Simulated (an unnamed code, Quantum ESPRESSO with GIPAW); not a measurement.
# LiHF2: reducing one 1H shielding tensor by hand

A GIPAW calculation (PBE, plane-wave PAW, Quantum ESPRESSO with GIPAW in a patched development version; no macroscopic shape term) gives this shielding tensor, in ppm and Cartesian axes, for one H site of LiHF2 (atom 4; centred between two F; site symmetry -3m):

```
     -9.443        0.000        0.000
      0.000       -9.443        0.000
      0.000        0.000       37.030
```

The cell is the R-3m form of a database entry, atoms relaxed, static and at 0 K.

**Task.** Find the isotropic shielding, the principal values, span and skew, and the reduced anisotropy and asymmetry.

1. The isotropic value is a third of the trace: (-9.443 − 9.443 + 37.030) / 3 = 6.05 ppm.

2. Line positions depend to first order on the symmetric part alone, (σ + σᵀ)/2, which here differs from the tensor by rounding at most. Less the isotropic value it is

```
    -15.491        0.000        0.000
      0.000      -15.491        0.000
      0.000        0.000       30.982
```

3. For this traceless matrix D, let p = tr(D²)/6 = 240.0 and q = det(D)/2 = 3717. With φ = arccos(q / p^(3/2)) / 3 = 0.00°, the eigenvalues are 2√p cos(φ + 120°·m): 30.98, -15.49 and -15.49. So σ11 = -9.44, σ22 = -9.44 and σ33 = 37.03 ppm.

4. Span Ω = σ33 − σ11 = 46.47 ppm. Skew κ = 3(σ_iso − σ22)/Ω = 1.00.

5. In the Haeberlen order, zz is the value farthest from σ_iso (37.03), yy the nearest (-9.44). The reduced anisotropy is σ_zz − σ_iso = 30.98 ppm and η = (σ_yy − σ_xx)/(σ_zz − σ_iso) = 0.00. η = 0 and κ = ±1 follow from the axis through the site.

6. From the shielding alone, a static powder pattern of a rigid site is 46.47 ppm wide, with its peak 46.47 ppm from the most shielded edge; dipolar couplings among these abundant spins would blur it.

Measured cost of this study's runs, whether or not they are used above (PBE, LiHF2, 4 atoms, k-mesh 6×6×6, cutoff 55 Ry), all on 2 MPI ranks of Arm Neoverse V1, shared host:

| program | run | wall time |
| --- | --- | --- |
| Quantum ESPRESSO's pw.x | SCF | 14 s |
| Quantum ESPRESSO's gipaw.x | NMR shieldings | 3.7 min |

Each time is that of one step. Some steps read the files of earlier runs, which need not all be listed here.

[Banner, clock, file and message-heading lines were taken out of the pw.x and gipaw.x logs.]

[Logs are printed without paths, hosts, clocks, repeated set-up lines and the standing remarks that a program may print on its own settings, such as how far it seeks lower states.]

[Hosts, paths, dates, database ids (printed as entryN), source tags and the programs' standing remarks are cut or masked in the printed files.]

[This study's Quantum ESPRESSO runs used a patched development version (8.0dev).]
